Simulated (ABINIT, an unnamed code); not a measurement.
# Al2O3 (R-3): changed settings of a GW run in ABINIT

What do changed inputs do to GW on Al2O3 (R-3)?

Calculated with ABINIT 10.8.3; LDA and many-body steps on it, plane waves.

**1. The structure**

It takes space group R-3 (No. 148, trigonal). Conventional cell: a = 4.798 Å, b = 4.798 Å, c = 13.388 Å, α = 90.00°, β = 90.00°, γ = 120.00°. Nearest to Al lie 6 O at 1.91 Å. Nearest to Al lie 6 O at 1.92 Å. Nearest to Al lie 6 O at 1.83 to 2.00 Å. O has 4 Al at 1.83 to 2.00 Å nearest. Farther neighbours and most contacts between anions are not listed.

The cell and positions are those that the Materials Project relaxed with its own functionals (PBE, PBE+U or r2SCAN), kept fixed. This is not the form that Al2O3 usually takes at ambient conditions.

**2. Screening, 2×2×2 mesh, 82 bands, screening to 114.3 eV**

This step: ABINIT 10.8.3; RPA screening on LDA, plane waves, norm-conserving pseudopotentials.

The RPA dielectric matrix is built and inverted for each q.

Input file run.abi:

```
acell 3*1.0 Angstrom
rprim 
  2.398800013908 1.384947833785 4.462708699993
  -2.398800013908 1.384947833785 4.462708699993
  0.000000000000 -2.769895667501 4.462708700014
ntypat 2
znucl 13 8
natom 10
typat 1 1 1 1 2 2 2 2 2 2
xred 
  0.000000000000 0.000000000000 0.000000000000
  0.500000000000 0.500000000000 0.500000000000
  0.693198150000 0.693198150000 0.693198150000
  0.306801850000 0.306801850000 0.306801850000
  0.396037710000 0.107972520000 0.720361470000
  0.892027480000 0.279638530000 0.603962290000
  0.279638530000 0.603962290000 0.892027480000
  0.720361470000 0.396037710000 0.107972520000
  0.107972520000 0.720361470000 0.396037710000
  0.603962290000 0.892027480000 0.279638530000
pp_dirpath "pseudos"
pseudos "Al.upf, O.upf"
ecut 36
ngkpt 2 2 2
nshiftk 1
shiftk 0 0 0
kptopt 1
chksymbreak 0
istwfk *1
occopt 1
irdwfk 1
optdriver 3
nband 82
ecuteps 4.2
inclvkb 2
awtr 1
symchi 1
indata_prefix "in"
outdata_prefix "out"
tmpdata_prefix "tmp"
```

On the command line:

```
> OMP_NUM_THREADS=1 mpirun -n 4 abinit run.abi > log
```

What it wrote:

```text
.Version 10.8.3 of ABINIT. v10.8.2 released Aug 2026.

 Symmetries : space group R-3 (#148); Bravais hR (rhombohedral)
[... echo of the input left out ...]
== DATASET  1 ==================================================================
-   mpi_nproc: 4, omp_nthreads: 1 (-1 if OMP is not activated)

--- !DatasetInfo
iteration_state: {dtset: 1, }
dimensions: {natom: 10, nkpt: 4, mband: 82, nsppol: 1, nspinor: 1, nspden: 1, mpw: 6226, }
cutoff_energies: {ecut:  36.0, pawecutdg:  -1.0, }
electrons: {nelect:   4.80000000E+01, charge:   0.00000000E+00, occopt:   1.00000000E+00, tsmear:   1.00000000E-02, }

 SCREENING: Calculation of the susceptibility and dielectric matrices

 Based on a program developped by R.W. Godby, V. Olevano, G. Onida, and L. Reining.
 Incorporated in ABINIT by V. Olevano, G.-M. Rignanese, and M. Torrent.
.Using double precision arithmetic ; gwpc =  8

[... cell and pseudopotentials left out ...]
--------------------------------------------------------------------------------

 ==== K-mesh for the wavefunctions ====
 Number of points in the irreducible wedge :     4
[... list of points left out ...]
 Together with  6 symmetry operations and time-reversal symmetry
 yields     8 points in the full Brillouin Zone.

 ==== Q-mesh for the screening function ====
 Number of points in the irreducible wedge :     4
[... list of points left out ...]
 Together with  6 symmetry operations and time-reversal symmetry
 yields     8 points in the full Brillouin Zone.

 setmesh: FFT mesh size selected  =    36x   36x   36
          total number of points  =        46656

 vcoul_init : cutoff-mode = AUXILIARY_FUNCTION
 q-points for optical limit:   1
     1)      0.000010    0.000020    0.000030

- screening: taking advantage of time-reversal symmetry
- Maximum band index for partially occupied states nbvw = 24
- Remaining bands to be divided among processors   nbcw = 58
- Number of bands treated by each node ~14

 Number of electrons calculated from density =   48.0000; Expected =   48.0000
 average of density, n =  0.079959
 r_s =    1.4400
 omega_plasma =   27.2765 [eV]

 calculating chi0 at frequencies [eV] :
  1    0.000000E+00    0.000000E+00
  2    0.000000E+00    2.727654E+01

--------------------------------------------------------------------------------
  q-point number  1        q = ( 0.000000, 0.000000, 0.000000) [r.l.u.]
--------------------------------------------------------------------------------
[... chi0 elements left out ...]
 For q-point:  0.000010 0.000020 0.000030
  dielectric constant =   3.0258
  dielectric constant without local fields =   3.2520

  Average fulfillment of the sum rule on Im[epsilon] for q-point    1 :     39.13  [%]
[... wings left out ...]
  q-point number  2        q = ( 0.500000, 0.000000, 0.000000) [r.l.u.]
--------------------------------------------------------------------------------
[... chi0 elements left out ...]
  Average fulfillment of the sum rule on Im[epsilon] for q-point    2 :     47.37  [%]

 [... 2 further q-points ...]
```

Elapsed: 19 s, on 4 MPI ranks of Arm Neoverse V1, shared host; peak memory 1.1 GiB.

This step gave:

```yaml
eps_infinity_with_local_fields_on_this_mesh_along_the_program_s_q_direction: 3.026
the_same_without_local_fields: 3.252
plasma_frequency: 27.28 eV
plane_waves_in_the_screening_matrix: 253
```

Local fields lower ε∞ by 7 %. On a Γ-centred mesh this coarse the value itself is usually too large, while a short band sum pulls it down.

**3. Base**

The self-energy is evaluated for the states that the input lists, and the levels follow from it, in one-shot runs by the linearised quasiparticle equation.

This step: G0W0 on LDA, plane waves, norm-conserving pseudopotentials.

Edit run.abi of step 2 so:

```diff
@@ -31,8 +31,15 @@
 irdwfk 1
-optdriver 3
+optdriver 4
 nband 82
+gwcalctyp 0
+ecutsigx 36
+symsigma 1
+nkptgw 1
+kptgw 
+  0.0000000000 0.0000000000 0.0000000000
+bdgw 
+  23 26
 ecuteps 4.2
-inclvkb 2
-awtr 1
-symchi 1
+irdscr 1
+ppmodel 1
 indata_prefix "in"
```

What it wrote:

```text
.Version 10.8.3 of ABINIT. v10.8.2 released Aug 2026.

 Symmetries : space group R-3 (#148); Bravais hR (rhombohedral)
[... echo of the input left out ...]
== DATASET  1 ==================================================================
-   mpi_nproc: 4, omp_nthreads: 1 (-1 if OMP is not activated)

--- !DatasetInfo
iteration_state: {dtset: 1, }
dimensions: {natom: 10, nkpt: 4, mband: 82, nsppol: 1, nspinor: 1, nspden: 1, mpw: 6226, }
cutoff_energies: {ecut:  36.0, pawecutdg:  -1.0, }
electrons: {nelect:   4.80000000E+01, charge:   0.00000000E+00, occopt:   1.00000000E+00, tsmear:   1.00000000E-02, }

 SIGMA: Calculation of the GW corrections

 Based on a program developped by R.W. Godby, V. Olevano, G. Onida, and L. Reining.
 Incorporated in ABINIT by V. Olevano, G.-M. Rignanese, and M. Torrent.
.Using double precision arithmetic ; gwpc =  8

[... cell and pseudopotentials left out ...]
--------------------------------------------------------------------------------

 ==== K-mesh for the wavefunctions ====
 Number of points in the irreducible wedge :     4
[... list of points left out ...]
 Together with  6 symmetry operations and time-reversal symmetry
 yields     8 points in the full Brillouin Zone.

 ==== Q-mesh for screening function ====
 Number of points in the irreducible wedge :     4
[... list of points left out ...]
 Together with  6 symmetry operations and time-reversal symmetry
 yields     8 points in the full Brillouin Zone.

 vcoul_init : cutoff-mode = AUXILIARY_FUNCTION
 q-points for optical limit:   1
     1)      0.000010    0.000020    0.000030
 setmesh: FFT mesh size selected  =    54x   54x   54
          total number of points  =       157464

 Number of electrons calculated from density =   48.0000; Expected =   48.0000
 average of density, n =  0.079959
 r_s =    1.4400
 omega_plasma =   27.2765 [eV]

 === KS Band Gaps ===
  >>>> For spin  1
   Minimum direct gap =   6.0449 [eV], located at k-point      :   0.0000  0.0000  0.0000
   Fundamental gap    =   6.0449 [eV], Top of valence bands at :   0.0000  0.0000  0.0000
                                       Bottom of conduction at :   0.0000  0.0000  0.0000
 SIGMA fundamental parameters:
 PLASMON POLE MODEL  1
 number of plane-waves for SigmaX                 6209
 number of plane-waves for SigmaC and W            253
 number of plane-waves for wavefunctions          6209
 number of bands                                    82
 number of independent spin polarizations            1
 number of spinorial components                      1
 number of k-points in IBZ                           4
 number of q-points in IBZ                           4
 number of symmetry operations                       6
 number of k-points in BZ                            8
 number of q-points in BZ                            8
 number of frequencies for dSigma/dE                 9
 frequency step for dSigma/dE [eV]                0.25
 number of omega for Sigma on real axis              0
 max omega for Sigma on real axis  [eV]           0.00
 zcut for avoiding poles [eV]                     0.10

 EPSILON^-1 parameters (SCR file):
 dimension of the eps^-1 matrix on file            253
 dimension of the eps^-1 matrix used               253
 number of plane-waves for wavefunctions          6209
 number of bands                                    82
 number of q-points in IBZ                           4
 number of frequencies                               2
 number of real frequencies                          1
 number of imag frequencies                          1

 matrix elements of self-energy operator (all in [eV])

 Perturbative Calculation

--- !SelfEnergy_ee
iteration_state: {dtset: 1, }
kpoint     : [   0.000,    0.000,    0.000, ]
spin       : 1
KS_gap     :    6.045
QP_gap     :    8.493
Delta_QP_KS:    2.448
data: !SigmaeeData |
     Band     E0 <VxcDFT>   SigX SigC(E0)      Z dSigC/dE  Sig(E)    E-E0       E
       23   4.754 -20.034 -25.114   4.451   0.821  -0.218 -20.550  -0.517   4.238
       24   4.754 -20.034 -25.114   4.451   0.821  -0.218 -20.550  -0.517   4.238
       25  10.799 -13.603  -8.392  -2.965   0.860  -0.163 -11.672   1.932  12.731
       26  13.646 -11.983  -6.257  -3.241   0.864  -0.157  -9.835   2.148  15.794

== END DATASET(S) ==============================================================
================================================================================

 -outvars: echo values of variables after computation  --------
           etotal      0.0000000000E+00
            nband          82
             nkpt           4
          spgroup         148
 [... the other variables as echoed above ...]

 Calculation completed.
```

It took 3.6 s on 4 MPI ranks; peak memory 0.66 GiB.

Numbers from this step:

```
G0W0 gap on the points computed              : 8.493 eV
starting gap on the mesh                     : 6.045 eV
k of the valence top                         : 0, 0, 0
k of the conduction bottom                   : 0, 0, 0
Z at the valence top                         : 0.821
Z at the conduction bottom                   : 0.86
least direct G0W0 gap on the computed points : 8.493 eV
```

The gap on the mesh goes from 6.04 eV to 8.49 eV, a correction of +2.45 eV.

**4. Fewer bands in the self-energy**

Edit run.abi of step 3 so:

```diff
@@ -32,3 +32,3 @@
 optdriver 4
-nband 82
+nband 30
 gwcalctyp 0
```

What it wrote:

```text
.Version 10.8.3 of ABINIT. v10.8.2 released Aug 2026.

 Symmetries : space group R-3 (#148); Bravais hR (rhombohedral)
[... echo of the input left out ...]
== DATASET  1 ==================================================================
-   mpi_nproc: 4, omp_nthreads: 1 (-1 if OMP is not activated)

--- !DatasetInfo
iteration_state: {dtset: 1, }
dimensions: {natom: 10, nkpt: 4, mband: 30, nsppol: 1, nspinor: 1, nspden: 1, mpw: 6226, }
cutoff_energies: {ecut:  36.0, pawecutdg:  -1.0, }
electrons: {nelect:   4.80000000E+01, charge:   0.00000000E+00, occopt:   1.00000000E+00, tsmear:   1.00000000E-02, }

 SIGMA: Calculation of the GW corrections

 Based on a program developped by R.W. Godby, V. Olevano, G. Onida, and L. Reining.
 Incorporated in ABINIT by V. Olevano, G.-M. Rignanese, and M. Torrent.
.Using double precision arithmetic ; gwpc =  8

[... cell and pseudopotentials left out ...]
--------------------------------------------------------------------------------

 ==== K-mesh for the wavefunctions ====
 Number of points in the irreducible wedge :     4
[... list of points left out ...]
 Together with  6 symmetry operations and time-reversal symmetry
 yields     8 points in the full Brillouin Zone.

 ==== Q-mesh for screening function ====
 Number of points in the irreducible wedge :     4
[... list of points left out ...]
 Together with  6 symmetry operations and time-reversal symmetry
 yields     8 points in the full Brillouin Zone.

 vcoul_init : cutoff-mode = AUXILIARY_FUNCTION
 q-points for optical limit:   1
     1)      0.000010    0.000020    0.000030
 setmesh: FFT mesh size selected  =    54x   54x   54
          total number of points  =       157464

 Number of electrons calculated from density =   48.0000; Expected =   48.0000
[...]
number of k-points in IBZ                           4
 number of q-points in IBZ                           4
 number of symmetry operations                       6
 number of k-points in BZ                            8
 number of q-points in BZ                            8
 number of frequencies for dSigma/dE                 9
 frequency step for dSigma/dE [eV]                0.25
 number of omega for Sigma on real axis              0
 max omega for Sigma on real axis  [eV]           0.00
 zcut for avoiding poles [eV]                     0.10

 EPSILON^-1 parameters (SCR file):
 dimension of the eps^-1 matrix on file            253
 dimension of the eps^-1 matrix used               253
 number of plane-waves for wavefunctions          6209
 number of bands                                    82
 number of q-points in IBZ                           4
 number of frequencies                               2
 number of real frequencies                          1
 number of imag frequencies                          1

 matrix elements of self-energy operator (all in [eV])

 Perturbative Calculation

--- !SelfEnergy_ee
iteration_state: {dtset: 1, }
kpoint     : [   0.000,    0.000,    0.000, ]
spin       : 1
KS_gap     :    6.045
QP_gap     :    8.856
Delta_QP_KS:    2.811
data: !SigmaeeData |
     Band     E0 <VxcDFT>   SigX SigC(E0)      Z dSigC/dE  Sig(E)    E-E0       E
       23   4.754 -20.034 -25.114   5.460   0.835  -0.197 -19.717   0.317   5.071
       24   4.754 -20.034 -25.114   5.460   0.835  -0.197 -19.717   0.317   5.071
       25  10.799 -13.603  -8.392  -1.679   0.885  -0.129 -10.475   3.128  13.927
       26  13.646 -11.983  -6.257  -1.384   0.906  -0.104  -8.050   3.933  17.579

== END DATASET(S) ==============================================================
================================================================================

 -outvars: echo values of variables after computation  --------
           etotal      0.0000000000E+00
            nband          30
             nkpt           4
          spgroup         148
 [... the other variables as echoed above ...]

 Calculation completed.
```

Wall time 2.9 s (4 MPI ranks); peak memory 0.19 GiB; 11 s of CPU time.

Numbers from this step:

| Property | Result |
| --- | --- |
| G0W0 gap on the points computed | 8.856 eV |
| starting gap on the mesh | 6.045 eV |
| k of the valence top | 0, 0, 0 |
| k of the conduction bottom | 0, 0, 0 |
| Z at the valence top | 0.835 |
| Z at the conduction bottom | 0.885 |
| least direct G0W0 gap on the computed points | 8.856 eV |

**5. Screening cutoff above the file's**

Edit run.abi of step 4 so:

```diff
@@ -32,3 +32,3 @@
 optdriver 4
-nband 30
+nband 82
 gwcalctyp 0
@@ -41,3 +41,3 @@
   23 26
-ecuteps 4.2
+ecuteps 16.8
 irdscr 1
```

What it wrote:

```text
.Version 10.8.3 of ABINIT. v10.8.2 released Aug 2026.

 Symmetries : space group R-3 (#148); Bravais hR (rhombohedral)
[... echo of the input left out ...]
== DATASET  1 ==================================================================
-   mpi_nproc: 4, omp_nthreads: 1 (-1 if OMP is not activated)

--- !DatasetInfo
iteration_state: {dtset: 1, }
dimensions: {natom: 10, nkpt: 4, mband: 82, nsppol: 1, nspinor: 1, nspden: 1, mpw: 6226, }
cutoff_energies: {ecut:  36.0, pawecutdg:  -1.0, }
electrons: {nelect:   4.80000000E+01, charge:   0.00000000E+00, occopt:   1.00000000E+00, tsmear:   1.00000000E-02, }

 SIGMA: Calculation of the GW corrections

 Based on a program developped by R.W. Godby, V. Olevano, G. Onida, and L. Reining.
 Incorporated in ABINIT by V. Olevano, G.-M. Rignanese, and M. Torrent.
.Using double precision arithmetic ; gwpc =  8

[... cell and pseudopotentials left out ...]
--------------------------------------------------------------------------------

 ==== K-mesh for the wavefunctions ====
 Number of points in the irreducible wedge :     4
[... list of points left out ...]
 Together with  6 symmetry operations and time-reversal symmetry
 yields     8 points in the full Brillouin Zone.

 ==== Q-mesh for screening function ====
 Number of points in the irreducible wedge :     4
[... list of points left out ...]
 Together with  6 symmetry operations and time-reversal symmetry
 yields     8 points in the full Brillouin Zone.

 vcoul_init : cutoff-mode = AUXILIARY_FUNCTION
 q-points for optical limit:   1
     1)      0.000010    0.000020    0.000030
 setmesh: FFT mesh size selected  =    54x   54x   54
          total number of points  =       157464

 Number of electrons calculated from density =   48.0000; Expected =   48.0000
[...]
number of k-points in IBZ                           4
 number of q-points in IBZ                           4
 number of symmetry operations                       6
 number of k-points in BZ                            8
 number of q-points in BZ                            8
 number of frequencies for dSigma/dE                 9
 frequency step for dSigma/dE [eV]                0.25
 number of omega for Sigma on real axis              0
 max omega for Sigma on real axis  [eV]           0.00
 zcut for avoiding poles [eV]                     0.10

 EPSILON^-1 parameters (SCR file):
 dimension of the eps^-1 matrix on file            253
 dimension of the eps^-1 matrix used               253
 number of plane-waves for wavefunctions          6209
 number of bands                                    82
 number of q-points in IBZ                           4
 number of frequencies                               2
 number of real frequencies                          1
 number of imag frequencies                          1

 matrix elements of self-energy operator (all in [eV])

 Perturbative Calculation

--- !SelfEnergy_ee
iteration_state: {dtset: 1, }
kpoint     : [   0.000,    0.000,    0.000, ]
spin       : 1
KS_gap     :    6.045
QP_gap     :    8.493
Delta_QP_KS:    2.448
data: !SigmaeeData |
     Band     E0 <VxcDFT>   SigX SigC(E0)      Z dSigC/dE  Sig(E)    E-E0       E
       23   4.754 -20.034 -25.114   4.451   0.821  -0.218 -20.550  -0.517   4.238
       24   4.754 -20.034 -25.114   4.451   0.821  -0.218 -20.550  -0.517   4.238
       25  10.799 -13.603  -8.392  -2.965   0.860  -0.163 -11.672   1.932  12.731
       26  13.646 -11.983  -6.257  -3.241   0.864  -0.157  -9.835   2.148  15.794

== END DATASET(S) ==============================================================
================================================================================

 -outvars: echo values of variables after computation  --------
           etotal      0.0000000000E+00
            nband          82
             nkpt           4
          spgroup         148
 [... the other variables as echoed above ...]

 Calculation completed.
```

It took 3.6 s on 4 MPI ranks; peak memory 0.66 GiB; 14 s of CPU time.

The run ended normally, though the input holds a fault or crude settings.

The fault put into this input: screening cutoff above the file's. It printed a gap of 8.49 eV, the value of the sound run: the program fell back on what its files hold, so an unchanged gap is no proof of convergence.

**6. The runs together**

Times are wall times on 4 MPI ranks of Arm Neoverse V1, shared host, good to a factor of about two. A run's time includes the screening step that it read.

```
                           run   mesh  bands  screening cutoff (eV)  DFT gap (eV)  gap on the mesh (eV)  direct (eV)  ε∞ used  time
                          base  2×2×2     82                  114.3         6.045                 8.493        8.493     3.03  22 s
fewer bands in the self-energy  2×2×2     30                  114.3         6.045                 8.856        8.856     3.03  22 s
```

**7. Summary of results**

* base: 8.493 eV
* fewer bands in the self-energy: 8.856 eV
* known limits: not at the basis limit; coarse k mesh

**Reading.** Fewer bands in the self-energy: +0.363 eV against base (keys changed: nband). Bands and cutoff are finite, so the gap is not at the basis limit. The miss can reach some tenths of an eV and take either sign; the mesh is an error of its own. In the G0W0 runs levels were corrected at 1 k point alone, so a gap called «on the mesh» is the least over those, and an edge elsewhere would be missed. The 2×2×2 mesh is coarse for this cell, which bears on the long-range parts of exchange and screening.

[Paths, hosts, dates, memory and timing lines, banners, echoed tables and standing remarks are left out of the program output.]

[Logs are printed without paths, hosts, clocks, repeated set-up lines and the standing remarks that a program may print on its own settings, such as how far it seeks lower states.]

[Runs of the session that timed out or met a known fault of the program may be left out.]

[Hosts, paths, dates, database ids (printed as entryN), source tags and the programs' standing remarks are cut or masked in the printed files.]

[G0W0 gaps are taken among the corrected bands and points alone; a level outside them can change the order at an edge.]

[Where the unnamed code stands beside ABINIT at settings called matched, ABINIT's density can come from a denser mesh and the files from another edition; pairs whose starting gaps differed by over 0.03 eV were left out, so agreement reads better than it is.]
